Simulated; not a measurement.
# Phonons of GeSe (Fm-3m) against volume

Wanted: mode Grüneisen parameters of GeSe (Fm-3m).

Main program and level: unnamed code; DFT PBEsol, scalar-relativistic, plane waves, PAW; PAW set soft_1.

Most raw output is cut from this account.

In doubt: the program warns that the response may not be converged on this k-mesh (steps 4, 6), which bears on the force constants and all frequencies.

## 1. Set-up

The structure is cubic, space group Fm-3m (No. 225). Conventional cell: a = 5.561 Å, b = 5.561 Å, c = 5.561 Å, α = 90.00°, β = 90.00°, γ = 90.00°. Nearest to Ge lie 6 Se at 2.78 Å. Nearest to Se lie 6 Ge at 2.78 Å. Farther neighbours and most contacts between anions are not listed.

As a file:

```cif
data_structure
_symmetry_space_group_name_H-M 'P 1'
_symmetry_Int_Tables_number 1
_cell_length_a 3.9323
_cell_length_b 3.9323
_cell_length_c 3.9323
_cell_angle_alpha 60.000
_cell_angle_beta 60.000
_cell_angle_gamma 60.000
_cell_volume 43.00
loop_
_atom_site_label
_atom_site_type_symbol
_atom_site_fract_x
_atom_site_fract_y
_atom_site_fract_z
_atom_site_occupancy
Ge1 Ge 0.00000 0.00000 0.00000 1
Se2 Se 0.50000 0.50000 0.50000 1
```

## 2. The dispersion

The cell comes from relaxations at this level that are not shown. Stability and thermal properties need the whole zone. Linear response on a 4×4×4 q mesh gives force constants as far as a supercell of that size would, and the tensors from the zone-centre run are typed in so that the long-range dipole term is interpolated apart.

Input file input.yaml:

```yaml
crystal:
  lattice:
    - [0.0, 2.7805736889, 2.7805736889]
    - [2.7805736889, 0.0, 2.7805736889]
    - [2.7805736889, 2.7805736889, 0.0]
  atoms:
    - { symbol: Ge, position: [0.0, 0.0, 0.0] }
    - { symbol: Se, position: [0.5, 0.5, 0.5] }
kpoints:
  mp_grid: { grid: [12, 12, 12] }
hamiltonian:
  xc: pbesol
  pseudopotentials: { kind: paw, paw: { folder: soft_1 }, xc_functional: pbe }
scf:
  occupations: { method: fixed }
output:
  eigenvalues: true
phonons:
  method: dfpt
  qmesh: [4, 4, 4]
  temperatures: { t_max: 1000, t_step: 50 }
  qpath:
    path:
      - [[0.0, 0.0, 0.0], [0.5, 0.0, 0.5], [0.625, 0.25, 0.625]]
      - [[0.375, 0.375, 0.75], [0.0, 0.0, 0.0], [0.5, 0.5, 0.5], [0.5, 0.25, 0.75], [0.5, 0.0, 0.5]]
    npoints: 10
  non_analytic_term:
    high_frequency_dielectric_tensor: [[85.3168, 0.0, 0.0], [0.0, 85.3168, 0.0], [0.0, 0.0, 85.3168]]
    born_effective_charges:
      - { species: Ge, tensor: [[7.1632, 0.0, 0.0], [0.0, 7.1632, 0.0], [0.0, 0.0, 7.1632]] }
      - { species: Se, tensor: [[-7.1632, 0.0, 0.0], [0.0, -7.1632, 0.0], [0.0, 0.0, -7.1632]] }
    source: "zone-centre run at this cell"
```

Run with:

```console
dft run input.yaml --threads 4 --pin off --max-ram 10240MiB --backend cpu --events-out ev --progress --plain --runs-dir out
```

Wall time 2.6 min (4 threads of Intel Xeon 6975P-C (Granite Rapids), shared host); peak memory 3.4 GiB; 9.8 min of CPU time.

This step gave:

| Property | Result |
| --- | --- |
| gap on the k-mesh | 0.3022 eV |
| volume per atom | 21.50 Å³ |
| sum-rule residual before enforcement | 3.24e-5 eV/Å² |
| lowest frequency on the path | -76.13 cm⁻¹ |
| point group | m-3m |
| highest frequency on the path or at a solved wavevector | 198 cm⁻¹ |
| highest optical mode at the zone centre (no LO-TO term) | -76.13 cm⁻¹ |
| lowest optical zone-centre mode | -76.13 cm⁻¹ |
| lowest mode on the q mesh (acoustic modes at Γ apart) | -76.13 cm⁻¹ |

Frequencies (cm⁻¹) solved at each irreducible wavevector; negative means imaginary. Frequencies by wavevector, by row:

```
q in reciprocal lattice units  star  mode 1  mode 2  mode 3  mode 4  mode 5  mode 6
                        0 0 0     1   -76.1   -76.1   -76.1       0       0       0
                     0 0 0.25     8    64.6    64.6    97.1   126.8   126.8   188.5
                     0 0 -0.5     4   103.5   103.5   139.9   139.9   153.6   181.6
                  0 0.25 0.25     6    40.4    40.4      69      69   120.3     152
                  0 0.25 -0.5    24    77.2    79.2   106.6   115.7   127.7   157.2
                 0 0.25 -0.25    12    66.9    86.7    95.1   134.8   143.2   162.7
                  0 -0.5 -0.5     3    31.2    31.2    45.3      86      86   105.9
              0.25 -0.5 -0.25     6    60.6    60.6    96.8    96.8   124.2     138
```

Symmetry leaves 8 wavevectors to solve. The lowest mode among them, the acoustic zeros apart, lies at Γ and is imaginary, 76.1i cm⁻¹, so the energy falls along it.

## 3. Relaxing at another volume, volume ratio 0.97

The volume is scaled by 0.97 and held; symmetry leaves nothing to relax, so this is a single point. The modes can then be followed against volume.

input.yaml, the sections that differ from step 2:

```yaml
crystal:
  lattice:
    - [0.0, 2.7524851656, 2.7524851656]
    - [2.7524851656, 0.0, 2.7524851656]
    - [2.7524851656, 2.7524851656, 0.0]
  atoms:
    - { symbol: Ge, position: [0.0, 0.0, 0.0] }
    - { symbol: Se, position: [0.5, 0.5, 0.5] }
output:
  forces: true
  stress: true
  eigenvalues: true
# kpoints, hamiltonian, scf: as in step 2
# phonons: removed
```

Elapsed: 0.68 s, on 4 threads; peak memory 0.42 GiB; 2 s of CPU time.

Numbers from this step:

```
pressure           : 2.153 GPa
gap on the k-mesh  : 0.4109 eV
volume per atom    : 20.85 Å³
direct gap on mesh : 0.4109 eV
```

At this level the gap is 0.41 eV on the k-mesh of the self-consistent run, which can miss the band edges.

## 4. Phonons at the other volume, volume ratio 0.97

The phonons are repeated at this volume on the same k and q meshes.

input.yaml, the sections that differ from step 3:

```yaml
output:
  eigenvalues: true
phonons:
  method: dfpt
  dielectric: true
  rigid_motions: translations
  qmesh: [4, 4, 4]
  temperatures: { t_max: 1000, t_step: 50 }
  qpath:
    path:
      - [[0.0, 0.0, 0.0], [0.5, 0.0, 0.5], [0.625, 0.25, 0.625]]
      - [[0.375, 0.375, 0.75], [0.0, 0.0, 0.0], [0.5, 0.5, 0.5], [0.5, 0.25, 0.75], [0.5, 0.0, 0.5]]
    npoints: 10
# crystal, kpoints, hamiltonian, scf: as in step 3
```

Run time: 2.9 min. Hardware: 4 threads; peak memory 3.3 GiB; 11 min of CPU time.

This step gave:

* sum-rule residual before enforcement: 6.28e-5 eV/Å²
* miss of the charge sum rule: 0.004929 e
* estimated error of the dielectric tensor: 6476
* estimated error of the Born charges: 409.7 e
* lowest frequency on the path: -58.37 cm⁻¹
* highest frequency on the path or at a solved wavevector: 206.4 cm⁻¹
* highest optical mode at the zone centre (no LO-TO term): -58.37 cm⁻¹
* lowest optical zone-centre mode: -58.37 cm⁻¹
* mean high-frequency dielectric constant: 119.2
* largest Born charge (third of the trace): 7.477 e
* top of the zone-centre spectrum with the field: 105.9 cm⁻¹
* lowest mode on the q mesh (acoustic modes at Γ apart): -58.37 cm⁻¹

Frequencies (cm⁻¹) solved at each irreducible wavevector; negative means imaginary. Frequencies by wavevector, by row:

```
q in reciprocal lattice units  star  mode 1  mode 2  mode 3  mode 4  mode 5  mode 6
                        0 0 0     1   -58.4   -58.4   -58.4       0       0       0
                     0 0 0.25     8    69.6    69.6   100.5   137.4   137.4   196.3
                     0 0 -0.5     4   111.2   111.2   146.9   146.9   159.7   188.1
                  0 0.25 0.25     6      47      47    86.1    86.1   128.7   156.7
                  0 0.25 -0.5    24    82.7    86.1   109.8   125.9   136.8   166.6
                 0 0.25 -0.25    12    69.7   102.8   103.4   141.6   150.2   168.7
                  0 -0.5 -0.5     3    48.4    48.4    66.3    97.4    97.4   114.2
              0.25 -0.5 -0.25     6    72.4    72.4   106.9   106.9   131.5   144.5
```

The highest optical mode at the zone centre (no LO-TO term) is -58.4 cm⁻¹, +17.8 cm⁻¹ against the base run.

The log warns of the k mesh: “the force constants stand on the 12×12×12 k-mesh, whose period is 3.14 times the interband length at k = (0.0000, 0.0000, -0.5000), direct gap 0.411 eV, under 14: take them and everything formed from them as unconverged”.

## 5. Relaxing at another volume, volume ratio 1.03

The volume is scaled by 1.03 and held; symmetry leaves nothing to relax, so this is a single point. The modes can then be followed against volume.

input.yaml, the sections that differ from step 4:

```yaml
crystal:
  lattice:
    - [0.0, 2.808105912, 2.808105912]
    - [2.808105912, 0.0, 2.808105912]
    - [2.808105912, 2.808105912, 0.0]
  atoms:
    - { symbol: Ge, position: [0.0, 0.0, 0.0] }
    - { symbol: Se, position: [0.5, 0.5, 0.5] }
output:
  forces: true
  stress: true
  eigenvalues: true
# kpoints, hamiltonian, scf: as in step 4
# phonons: removed
```

Elapsed: 0.77 s, on 4 threads; peak memory 0.42 GiB; 2.3 s of CPU time.

This step gave:

```
pressure           : -1.847 GPa
gap on the k-mesh  : 0.2015 eV
volume per atom    : 22.14 Å³
direct gap on mesh : 0.2015 eV
```

The run ends at a pressure of -1.85 GPa.

## 6. Phonons at the other volume, volume ratio 1.03

input.yaml, the sections that differ from step 5:

```yaml
output:
  eigenvalues: true
phonons:
  method: dfpt
  qmesh: [4, 4, 4]
  temperatures: { t_max: 1000, t_step: 50 }
  qpath:
    path:
      - [[0.0, 0.0, 0.0], [0.5, 0.0, 0.5], [0.625, 0.25, 0.625]]
      - [[0.375, 0.375, 0.75], [0.0, 0.0, 0.0], [0.5, 0.5, 0.5], [0.5, 0.25, 0.75], [0.5, 0.0, 0.5]]
    npoints: 10
# crystal, kpoints, hamiltonian, scf: as in step 5
```

Wall time 3.1 min (4 threads); peak memory 3.4 GiB; 12 min of CPU time.

Numbers from this step:

```yaml
sum_rule_residual_before_enforcement: 1.82e-5 eV/Å²
miss_of_the_charge_sum_rule: 3.95e-5 e
lowest_frequency_on_the_path: -90.04 cm⁻¹
highest_frequency_on_the_path_or_at_a_solved_wavevector: 189.7 cm⁻¹
highest_optical_mode_at_the_zone_centre_no_lo_to_term: -90.04 cm⁻¹
lowest_optical_zone_centre_mode: -90.04 cm⁻¹
mean_high_frequency_dielectric_constant: 75.90
largest_born_charge_third_of_the_trace: 7.579 e
top_of_the_zone_centre_spectrum_with_the_field: 118.8 cm⁻¹
lowest_mode_on_the_q_mesh_acoustic_modes_at_gamma_apart: -90.04 cm⁻¹
```

Frequencies (cm⁻¹) solved at each irreducible wavevector; negative means imaginary. Frequencies by wavevector, by row:

```
q in reciprocal lattice units  star  mode 1  mode 2  mode 3  mode 4  mode 5  mode 6
                        0 0 0     1     -90     -90     -90       0       0       0
                     0 0 0.25     8    59.4    59.4    93.9   116.6   116.6   181.1
                     0 0 -0.5     4    96.1    96.1   133.2   133.2   147.8   175.4
                  0 0.25 0.25     6    -6.6    -6.6    59.3    59.3   112.2   147.4
                  0 0.25 -0.5    24    70.4    70.7   103.2   106.5   119.8   148.3
                 0 0.25 -0.25    12    53.2    77.7      87   128.2   136.5   157.1
                  0 -0.5 -0.5     3   -31.5   -31.5   -29.7    79.1    79.1   100.8
              0.25 -0.5 -0.25     6    36.5    36.5    91.8    91.8   117.3   131.7
```

The highest optical mode at the zone centre (no LO-TO term) is -90.0 cm⁻¹, -13.9 cm⁻¹ against the base run.

## 7. Grüneisen parameters

The Grüneisen parameter of a mode is minus the logarithmic change of its frequency with volume, −d ln ω / d ln V; weighted by heat capacity it gives the expansion.

This step gave:

- bulk modulus: 66.6 GPa

The phonon branches at the labelled points (cm⁻¹):

```
    point  branch 1  branch 2  branch 3  branch 4  branch 5  branch 6
        Γ       -76       -76         0         0         0       111
  halfway        40        40        69        69       120       152
        X        31        31        45        86        86       106
  halfway        48        51        72        96       106       106
        U        58        69       101       102       116       148
jump to K        58        69       101       102       116       148
  halfway        58        82        95       116       136       181
        Γ       -76       -76         0         0         0       111
  halfway        65        65        97       127       127       188
        L       104       104       140       140       154       182
  halfway        81        90       110       122       146       164
        W        61        61        97        97       124       138
  halfway        52        58        84        94       105       124
        X        31        31        45        86        86       106
```

The same for volume x 0.97:

```
point  branch 1  branch 2  branch 3  branch 4  branch 5  branch 6
    Γ       -58       -58         0         0         0       106
    X        48        48        66        97        97       114
    U        75        77       104       107       127       159
    K        75        77       104       107       127       159
    Γ       -58       -58         0         0         0       106
    L       111       111       147       147       160       188
    W        72        72       107       107       132       144
    X        48        48        66        97        97       114
```

The same for volume x 1.03:

```
point  branch 1  branch 2  branch 3  branch 4  branch 5  branch 6
    Γ       -90       -90         0         0         0       119
    X       -32       -32       -30        79        79       101
    U        21        60        99       100       106       138
    K        21        60        99       100       106       138
    Γ       -90       -90         0         0         0       119
    L        96        96       133       133       148       175
    W        36        36        92        92       117       132
    X       -32       -32       -30        79        79       101
```

## 8. Summary of results

```
bulk modulus              : 66.6 GPa
gap deformation potential : -3.49 eV
```

In words: No expansion is given, because modes are imaginary at one volume or more. Without the field, the highest optical mode at Γ goes from -58 to -90 cm⁻¹ as the cell grows, a Grüneisen parameter of -7.22. Branches are matched by rank, so values near crossings are rough. With the field response the log warns that the k mesh is coarse for the force constants too, so the frequencies may not be converged. In at least one run the field response is not settled by the k meshes in reach, so its dielectric tensor, Born charges and longitudinal modes are rough. The PAW files were made for PBE and serve the other functionals too.

[Logs are printed without paths, hosts, clocks, repeated set-up lines and the standing remarks that a program may print on its own settings, such as how far it seeks lower states.]

[Hosts, paths, dates, database ids (printed as entryN), source tags and the programs' standing remarks are cut or masked in the printed files.]
